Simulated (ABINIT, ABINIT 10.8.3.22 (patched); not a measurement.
# Diamond (Fd-3m, 2 atoms a cell): changed settings of a GW run in ABINIT

Aim: change inputs of a GW run on Diamond (Fd-3m, 2 atoms a cell) and see what moves.

Program: ABINIT 10.8.3.22 (patched build). Level of theory: PBE and many-body steps on it, plane waves. Results are calculated unless marked as measured.

## Step 1: Starting point

The structure is cubic, space group Fd-3m (No. 227). The conventional cell has a = 3.567 Å, b = 3.567 Å, c = 3.567 Å, α = 90.00°, β = 90.00°, γ = 90.00°. Nearest to C lie 4 C at 1.54 Å.

The cell and positions come from the Crystallography Open Database and are kept as given unless a step says otherwise.

## Step 2: Screening, 6×6×6 mesh, 19 bands, screening to 108.8 eV

This step: ABINIT 10.8.3.22 (patched build); RPA screening on PBE, plane waves, norm-conserving pseudopotentials.

The RPA dielectric matrix is built and inverted for each q.

The input, run.abi:

```
acell 3*1.0 Angstrom
rprim 
  -0.000000000000 1.783370000000 1.783370000000
  1.783370000000 -0.000000000000 1.783370000000
  1.783370000000 1.783370000000 0.000000000000
ntypat 1
znucl 6
natom 2
typat 1 1
xred 
  -0.000000000000 0.000000000000 0.000000000000
  0.250000000000 0.250000000000 0.250000000000
pp_dirpath "pseudos"
pseudos "C.upf"
ecut 37
ngkpt 6 6 6
nshiftk 1
shiftk 0 0 0
kptopt 1
chksymbreak 0
istwfk *1
occopt 1
irdwfk 1
optdriver 3
nband 19
ecuteps 4
inclvkb 2
awtr 1
symchi 1
indata_prefix "in"
outdata_prefix "out"
tmpdata_prefix "tmp"
```

Started as:

```console
$ abinit run.abi > log
```

Log:

```text
.Version 10.8.3.22 of ABINIT. v10.8.2 released Aug 2026.

 Symmetries : space group Fd -3 m (#227); Bravais cF (face-center cubic)
[... echo of the input left out ...]
== DATASET  1 ==================================================================
-   mpi_nproc: 1, omp_nthreads: -1 (-1 if OMP is not activated)

--- !DatasetInfo
iteration_state: {dtset: 1, }
dimensions: {natom: 2, nkpt: 16, mband: 19, nsppol: 1, nspinor: 1, nspden: 1, mpw: 869, }
cutoff_energies: {ecut:  37.0, pawecutdg:  -1.0, }
electrons: {nelect:   8.00000000E+00, charge:   0.00000000E+00, occopt:   1.00000000E+00, tsmear:   1.00000000E-02, }

 SCREENING: Calculation of the susceptibility and dielectric matrices

 Based on a program developped by R.W. Godby, V. Olevano, G. Onida, and L. Reining.
 Incorporated in ABINIT by V. Olevano, G.-M. Rignanese, and M. Torrent.
.Using double precision arithmetic ; gwpc =  8

[... cell and pseudopotentials left out ...]
--------------------------------------------------------------------------------

 ==== K-mesh for the wavefunctions ====
 Number of points in the irreducible wedge :    16
[... list of points left out ...]
 Together with 48 symmetry operations and time-reversal symmetry
 yields   216 points in the full Brillouin Zone.

 ==== Q-mesh for the screening function ====
 Number of points in the irreducible wedge :    16
[... list of points left out ...]
 Together with 48 symmetry operations and time-reversal symmetry
 yields   216 points in the full Brillouin Zone.

 setmesh: FFT mesh size selected  =    20x   20x   20
          total number of points  =         8000

 vcoul_init : cutoff-mode = AUXILIARY_FUNCTION
 q-points for optical limit:   1
     1)      0.000010    0.000020    0.000030

- screening: taking advantage of time-reversal symmetry
- Maximum band index for partially occupied states nbvw = 4
- Remaining bands to be divided among processors   nbcw = 15
- Number of bands treated by each node ~15

 Number of electrons calculated from density =    8.0000; Expected =    8.0000
 average of density, n =  0.104505
 r_s =    1.3170
 omega_plasma =   31.1835 [eV]

 calculating chi0 at frequencies [eV] :
  1    0.000000E+00    0.000000E+00
  2    0.000000E+00    3.118352E+01

--------------------------------------------------------------------------------
  q-point number  1        q = ( 0.000000, 0.000000, 0.000000) [r.l.u.]
--------------------------------------------------------------------------------
[... chi0 elements left out ...]
 For q-point:  0.000010 0.000020 0.000030
  dielectric constant =   5.9300
  dielectric constant without local fields =   6.1772

  Average fulfillment of the sum rule on Im[epsilon] for q-point    1 :     43.78  [%]
[... wings left out ...]
  q-point number  2        q = ( 0.166667, 0.000000, 0.000000) [r.l.u.]
--------------------------------------------------------------------------------
[... chi0 elements left out ...]
  Average fulfillment of the sum rule on Im[epsilon] for q-point    2 :     85.73  [%]

 [... 14 further q-points ...]
```

It took 8.2 s on 1 MPI rank of Arm Neoverse V1, shared host; peak memory 0.1 GiB.

Numbers from this step:

- ε∞ with local fields, on this mesh, along the program's q direction: 5.93
- the same without local fields: 6.177
- plasma frequency: 31.18 eV
- plane waves in the screening matrix: 27

Local fields lower ε∞ by 4 %. On a Γ-centred mesh this coarse the value itself is usually too large, while a short band sum pulls it down.

## Step 3: Base

The self-energy is evaluated for the states that the input lists, and the levels follow from it, in one-shot runs by the linearised quasiparticle equation.

This step: G0W0 on PBE, plane waves, norm-conserving pseudopotentials.

run.abi: that of step 2 with these lines changed.

```diff
@@ -23,8 +23,17 @@
 irdwfk 1
-optdriver 3
+optdriver 4
 nband 19
+gwcalctyp 0
+ecutsigx 37
+symsigma 1
+nkptgw 2
+kptgw 
+  0.0000000000 0.0000000000 0.0000000000
+  0.3333333333 0.3333333333 0.0000000000
+bdgw 
+  2 7
+  3 6
 ecuteps 4
-inclvkb 2
-awtr 1
-symchi 1
+irdscr 1
+ppmodel 1
 indata_prefix "in"
```

Started as:

```console
$ abinit run.abi > log
```

Log:

```text
.Version 10.8.3.22 of ABINIT. v10.8.2 released Aug 2026.

 Symmetries : space group Fd -3 m (#227); Bravais cF (face-center cubic)
[... echo of the input left out ...]
== DATASET  1 ==================================================================
-   mpi_nproc: 1, omp_nthreads: -1 (-1 if OMP is not activated)

--- !DatasetInfo
iteration_state: {dtset: 1, }
dimensions: {natom: 2, nkpt: 16, mband: 19, nsppol: 1, nspinor: 1, nspden: 1, mpw: 869, }
cutoff_energies: {ecut:  37.0, pawecutdg:  -1.0, }
electrons: {nelect:   8.00000000E+00, charge:   0.00000000E+00, occopt:   1.00000000E+00, tsmear:   1.00000000E-02, }

 SIGMA: Calculation of the GW corrections

 Based on a program developped by R.W. Godby, V. Olevano, G. Onida, and L. Reining.
 Incorporated in ABINIT by V. Olevano, G.-M. Rignanese, and M. Torrent.
.Using double precision arithmetic ; gwpc =  8

[... cell and pseudopotentials left out ...]
--------------------------------------------------------------------------------

 ==== K-mesh for the wavefunctions ====
 Number of points in the irreducible wedge :    16
[... list of points left out ...]
 Together with 48 symmetry operations and time-reversal symmetry
 yields   216 points in the full Brillouin Zone.

 ==== Q-mesh for screening function ====
 Number of points in the irreducible wedge :    16
[... list of points left out ...]
 Together with 48 symmetry operations and time-reversal symmetry
 yields   216 points in the full Brillouin Zone.

 vcoul_init : cutoff-mode = AUXILIARY_FUNCTION
 q-points for optical limit:   1
     1)      0.000010    0.000020    0.000030
 setmesh: FFT mesh size selected  =    32x   32x   32
          total number of points  =        32768

 Number of electrons calculated from density =    8.0000; Expected =    8.0000
 average of density, n =  0.104505
 r_s =    1.3170
 omega_plasma =   31.1835 [eV]

 === KS Band Gaps ===
  >>>> For spin  1
   Minimum direct gap =   5.6255 [eV], located at k-point      :   0.0000  0.0000  0.0000
   Fundamental gap    =   4.2072 [eV], Top of valence bands at :   0.0000  0.0000  0.0000
                                       Bottom of conduction at :   0.3333  0.3333  0.0000
 SIGMA fundamental parameters:
 PLASMON POLE MODEL  1
 number of plane-waves for SigmaX                  869
 number of plane-waves for SigmaC and W             27
 number of plane-waves for wavefunctions           869
 number of bands                                    19
 number of independent spin polarizations            1
 number of spinorial components                      1
 number of k-points in IBZ                          16
 number of q-points in IBZ                          16
 number of symmetry operations                      48
 number of k-points in BZ                          216
 number of q-points in BZ                          216
 number of frequencies for dSigma/dE                 9
 frequency step for dSigma/dE [eV]                0.25
 number of omega for Sigma on real axis              0
 max omega for Sigma on real axis  [eV]           0.00
 zcut for avoiding poles [eV]                     0.10

 EPSILON^-1 parameters (SCR file):
 dimension of the eps^-1 matrix on file             27
 dimension of the eps^-1 matrix used                27
 number of plane-waves for wavefunctions           869
 number of bands                                    19
 number of q-points in IBZ                          16
 number of frequencies                               2
 number of real frequencies                          1
 number of imag frequencies                          1

 matrix elements of self-energy operator (all in [eV])

 Perturbative Calculation

--- !SelfEnergy_ee
iteration_state: {dtset: 1, }
kpoint     : [   0.000,    0.000,    0.000, ]
spin       : 1
KS_gap     :    5.626
QP_gap     :    7.250
Delta_QP_KS:    1.625
data: !SigmaeeData |
     Band     E0 <VxcDFT>   SigX SigC(E0)      Z dSigC/dE  Sig(E)    E-E0       E
        2  10.293 -16.964 -19.357   2.539   0.837  -0.195 -16.841   0.122  10.415
        3  10.293 -16.964 -19.357   2.539   0.837  -0.195 -16.841   0.122  10.415
        4  10.293 -16.964 -19.357   2.539   0.837  -0.195 -16.841   0.122  10.415
        5  15.918 -15.643  -9.471  -4.089   0.839  -0.193 -13.896   1.747  17.665
        6  15.918 -15.643  -9.471  -4.089   0.839  -0.193 -13.896   1.747  17.665
        7  15.918 -15.643  -9.471  -4.089   0.839  -0.193 -13.896   1.747  17.665

--- !SelfEnergy_ee
iteration_state: {dtset: 1, }
kpoint     : [   0.333,    0.333,    0.000, ]
spin       : 1
KS_gap     :    9.531
QP_gap     :   11.113
Delta_QP_KS:    1.581
data: !SigmaeeData |
     Band     E0 <VxcDFT>   SigX SigC(E0)      Z dSigC/dE  Sig(E)    E-E0       E
        3   4.969 -16.011 -20.351   3.871   0.819  -0.221 -16.395  -0.384   4.585
        4   4.969 -16.011 -20.351   3.871   0.819  -0.221 -16.395  -0.384   4.585
        5  14.500 -14.283  -8.788  -4.080   0.846  -0.182 -13.086   1.197  15.697
        6  18.110 -13.231  -7.036  -4.818   0.846  -0.183 -12.066   1.165  19.274

== END DATASET(S) ==============================================================
================================================================================

 -outvars: echo values of variables after computation  --------
           etotal      0.0000000000E+00
            nband          19
             nkpt          16
          spgroup         227
 [... the other variables as echoed above ...]

 Calculation completed.
```

It took 2.2 s on 1 MPI rank; peak memory 0.13 GiB.

Numbers from this step:

```yaml
g0w0_gap_on_the_points_computed: 5.282 eV
starting_gap_on_the_mesh: 4.207 eV
k_of_the_valence_top: 0, 0, 0
k_of_the_conduction_bottom: 0.3333, 0.3333, 0
z_at_the_valence_top: 0.837
z_at_the_conduction_bottom: 0.846
least_direct_g0w0_gap_on_the_computed_points: 7.25 eV
```

The gap on the mesh goes from 4.21 eV to 5.28 eV, a correction of +1.07 eV.

## Step 4: Exchange cutoff

run.abi: that of step 3 with these lines changed.

```diff
@@ -26,3 +26,3 @@
 gwcalctyp 0
-ecutsigx 37
+ecutsigx 5.5
 symsigma 1
```

Started as:

```console
$ abinit run.abi > log
```

Log:

```text
.Version 10.8.3.22 of ABINIT. v10.8.2 released Aug 2026.

 Symmetries : space group Fd -3 m (#227); Bravais cF (face-center cubic)
[... echo of the input left out ...]
== DATASET  1 ==================================================================
-   mpi_nproc: 1, omp_nthreads: -1 (-1 if OMP is not activated)

--- !DatasetInfo
iteration_state: {dtset: 1, }
dimensions: {natom: 2, nkpt: 16, mband: 19, nsppol: 1, nspinor: 1, nspden: 1, mpw: 869, }
cutoff_energies: {ecut:  37.0, pawecutdg:  -1.0, }
electrons: {nelect:   8.00000000E+00, charge:   0.00000000E+00, occopt:   1.00000000E+00, tsmear:   1.00000000E-02, }

 SIGMA: Calculation of the GW corrections

 Based on a program developped by R.W. Godby, V. Olevano, G. Onida, and L. Reining.
 Incorporated in ABINIT by V. Olevano, G.-M. Rignanese, and M. Torrent.
.Using double precision arithmetic ; gwpc =  8

[... cell and pseudopotentials left out ...]
--------------------------------------------------------------------------------

 ==== K-mesh for the wavefunctions ====
 Number of points in the irreducible wedge :    16
[... list of points left out ...]
 Together with 48 symmetry operations and time-reversal symmetry
 yields   216 points in the full Brillouin Zone.

 ==== Q-mesh for screening function ====
 Number of points in the irreducible wedge :    16
[... list of points left out ...]
 Together with 48 symmetry operations and time-reversal symmetry
 yields   216 points in the full Brillouin Zone.

 vcoul_init : cutoff-mode = AUXILIARY_FUNCTION
 q-points for optical limit:   1
     1)      0.000010    0.000020    0.000030
 setmesh: FFT mesh size selected  =    20x   20x   20
          total number of points  =         8000

 Number of electrons calculated from density =    8.0000; Expected =    8.0000
[...]
number of omega for Sigma on real axis              0
 max omega for Sigma on real axis  [eV]           0.00
 zcut for avoiding poles [eV]                     0.10

 EPSILON^-1 parameters (SCR file):
 dimension of the eps^-1 matrix on file             27
 dimension of the eps^-1 matrix used                27
 number of plane-waves for wavefunctions           869
 number of bands                                    19
 number of q-points in IBZ                          16
 number of frequencies                               2
 number of real frequencies                          1
 number of imag frequencies                          1

 matrix elements of self-energy operator (all in [eV])

 Perturbative Calculation

--- !SelfEnergy_ee
iteration_state: {dtset: 1, }
kpoint     : [   0.000,    0.000,    0.000, ]
spin       : 1
KS_gap     :    5.626
QP_gap     :    7.243
Delta_QP_KS:    1.617
data: !SigmaeeData |
     Band     E0 <VxcDFT>   SigX SigC(E0)      Z dSigC/dE  Sig(E)    E-E0       E
        2  10.293 -16.964 -19.110   2.539   0.837  -0.195 -16.635   0.329  10.621
        3  10.293 -16.964 -19.110   2.539   0.837  -0.195 -16.635   0.329  10.621
        4  10.293 -16.964 -19.110   2.539   0.837  -0.195 -16.635   0.329  10.621
[...]
--- !SelfEnergy_ee
iteration_state: {dtset: 1, }
kpoint     : [   0.333,    0.333,    0.000, ]
spin       : 1
KS_gap     :    9.531
QP_gap     :   11.067
Delta_QP_KS:    1.536
data: !SigmaeeData |
     Band     E0 <VxcDFT>   SigX SigC(E0)      Z dSigC/dE  Sig(E)    E-E0       E
[...]
5  14.500 -14.283  -8.670  -4.080   0.846  -0.182 -12.986   1.297  15.797
        6  18.110 -13.231  -6.960  -4.818   0.846  -0.183 -12.002   1.229  19.338

== END DATASET(S) ==============================================================
================================================================================

 -outvars: echo values of variables after computation  --------
           etotal      0.0000000000E+00
            nband          19
             nkpt          16
          spgroup         227
 [... the other variables as echoed above ...]

 Calculation completed.
```

Wall time 1.7 s (1 MPI rank); peak memory 0.1 GiB.

This step gave:

```yaml
g0w0_gap_on_the_points_computed: 5.176 eV
starting_gap_on_the_mesh: 4.207 eV
k_of_the_valence_top: 0, 0, 0
k_of_the_conduction_bottom: 0.3333, 0.3333, 0
z_at_the_valence_top: 0.837
z_at_the_conduction_bottom: 0.846
least_direct_g0w0_gap_on_the_computed_points: 7.243 eV
```

## Step 5: No symmetry in the self-energy

run.abi: that of step 4 with these lines changed.

```diff
@@ -26,4 +26,4 @@
 gwcalctyp 0
-ecutsigx 5.5
-symsigma 1
+ecutsigx 37
+symsigma 0
 nkptgw 2
```

Started as:

```console
$ abinit run.abi > log
```

Log:

```text
.Version 10.8.3.22 of ABINIT. v10.8.2 released Aug 2026.

 Symmetries : space group Fd -3 m (#227); Bravais cF (face-center cubic)
[... echo of the input left out ...]
== DATASET  1 ==================================================================
-   mpi_nproc: 1, omp_nthreads: -1 (-1 if OMP is not activated)

--- !DatasetInfo
iteration_state: {dtset: 1, }
dimensions: {natom: 2, nkpt: 16, mband: 19, nsppol: 1, nspinor: 1, nspden: 1, mpw: 869, }
cutoff_energies: {ecut:  37.0, pawecutdg:  -1.0, }
[...]
Band     E0 <VxcDFT>   SigX SigC(E0)      Z dSigC/dE  Sig(E)    E-E0       E
[...]
5  14.500 -14.283  -8.788  -4.076   0.846  -0.182 -13.082   1.201  15.701
        6  18.110 -13.231  -7.036  -4.819   0.846  -0.183 -12.067   1.163  19.273

== END DATASET(S) ==============================================================
================================================================================

 -outvars: echo values of variables after computation  --------
           etotal      0.0000000000E+00
            nband          19
             nkpt          16
          spgroup         227
 [... the other variables as echoed above ...]

 Calculation completed.
```

Elapsed: 8.8 s, on 1 MPI rank; peak memory 0.13 GiB.

Numbers from this step:

| Property | Result |
| --- | --- |
| G0W0 gap on the points computed | 5.286 eV |
| starting gap on the mesh | 4.207 eV |
| k of the valence top | 0, 0, 0 |
| k of the conduction bottom | 0.3333, 0.3333, 0 |
| least direct G0W0 gap on the computed points | 7.248 eV |

Against G0W0 in ABINIT (6×6×6 mesh, 19 bands, screening to 108.8 eV, Godby-Needs plasmon pole), the gap moves by +0.004 eV.

## Step 6: Broadening of the poles

run.abi: that of step 5 with these lines changed.

```diff
@@ -27,3 +27,3 @@
 ecutsigx 37
-symsigma 0
+symsigma 1
 nkptgw 2
@@ -38,2 +38,3 @@
 ppmodel 1
+zcut 0.01 eV
 indata_prefix "in"
```

Started as:

```console
$ abinit run.abi > log
```

Log:

```text
.Version 10.8.3.22 of ABINIT. v10.8.2 released Aug 2026.

 Symmetries : space group Fd -3 m (#227); Bravais cF (face-center cubic)
[... echo of the input left out ...]
== DATASET  1 ==================================================================
-   mpi_nproc: 1, omp_nthreads: -1 (-1 if OMP is not activated)

--- !DatasetInfo
iteration_state: {dtset: 1, }
dimensions: {natom: 2, nkpt: 16, mband: 19, nsppol: 1, nspinor: 1, nspden: 1, mpw: 869, }
cutoff_energies: {ecut:  37.0, pawecutdg:  -1.0, }
[...]
Band     E0 <VxcDFT>   SigX SigC(E0)      Z dSigC/dE  Sig(E)    E-E0       E
[...]
5  14.500 -14.283  -8.788  -4.080   0.846  -0.182 -13.086   1.197  15.697
        6  18.110 -13.231  -7.036  -4.818   0.846  -0.183 -12.066   1.165  19.274

== END DATASET(S) ==============================================================
================================================================================

 -outvars: echo values of variables after computation  --------
           etotal      0.0000000000E+00
            nband          19
             nkpt          16
          spgroup         227
 [... the other variables as echoed above ...]

 Calculation completed.
```

Wall time 2.2 s (1 MPI rank); peak memory 0.13 GiB.

This step gave:

```
G0W0 gap on the points computed              : 5.282 eV
starting gap on the mesh                     : 4.207 eV
k of the valence top                         : 0, 0, 0
k of the conduction bottom                   : 0.3333, 0.3333, 0
least direct G0W0 gap on the computed points : 7.25 eV
```

Against G0W0 in ABINIT (6×6×6 mesh, 19 bands, screening to 108.8 eV, Godby-Needs plasmon pole), the gap moves by +0.000 eV.

[end of part 1 of 2]

[Paths, hosts, dates, memory and timing lines, banners, echoed tables and standing remarks are left out of the program output.]

[Logs are printed without paths, hosts, clocks, repeated set-up lines and the standing remarks that a program may print on its own settings, such as how far it seeks lower states.]

[Runs of the session that timed out or met a known fault of the program may be left out.]

[Hosts, paths, dates, database ids (printed as entryN), source tags and the programs' standing remarks are cut or masked in the printed files.]

[G0W0 gaps are taken among the corrected bands and points alone; a level outside them can change the order at an edge.]

[Where the unnamed code stands beside ABINIT at settings called matched, ABINIT's density can come from a denser mesh and the files from another edition; pairs whose starting gaps differed by over 0.03 eV were left out, so agreement reads better than it is.]
